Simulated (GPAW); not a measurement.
Computed results, one entry a study.

```xyz
5
Lattice="5.605 0.000 0.000 0.000 5.605 0.000 0.000 0.000 5.605" Properties=species:S:1:pos:R:3 pbc="T T T" subject="How CsPbCl3 absorbs and reflects light" method="DFT, PBE, plane-wave PAW (GPAW data sets), scalar-relativistic, RPA, optical limit (and 2 further levels or steps)" program="GPAW 26.7.0" settings_of_one_run="response mesh 6×6×6, line width 0.15 eV, local field cutoff 50 eV, cutoff 500 eV, RPA kernel" cost="3 runs, 17 min in all on 1 thread of Arm Neoverse N1, shared host (the runs of this entry)" notes="Excitons and phonon-assisted transitions are missing; PBE gaps are as a rule too small, which pulls the onset down and ε∞ up, while the missing spin-orbit coupling works the other way with such heavy atoms. Distinct maxima of Im ε, read by a parabola through the highest points, lie at 3.04 eV (3.2), 3.62 eV (3.7), 4.41 eV (3.2) and 5.71 eV (2.9)." electronic_dielectric_constant_eps_infinity_mean_over_x_y_and_z_by_symmetry_where_fewer_were_run_rpa="3.92" main_peak_of_im_epsilon_first_axis="3.62 eV"
Pb    2.803    2.803    2.803
Cs    0.000    0.000    0.000
Cl    2.803    0.000    2.803
Cl    0.000    2.803    2.803
Cl    2.803    2.803    0.000
```

[Machine, clock and banner lines and Python warnings are left out of the logs.]

[Logs are printed without paths, hosts, clocks, repeated set-up lines and the standing remarks that a program may print on its own settings, such as how far it seeks lower states.]

[Hosts, paths, dates, database ids (printed as entryN), source tags and the programs' standing remarks are cut or masked in the printed files.]
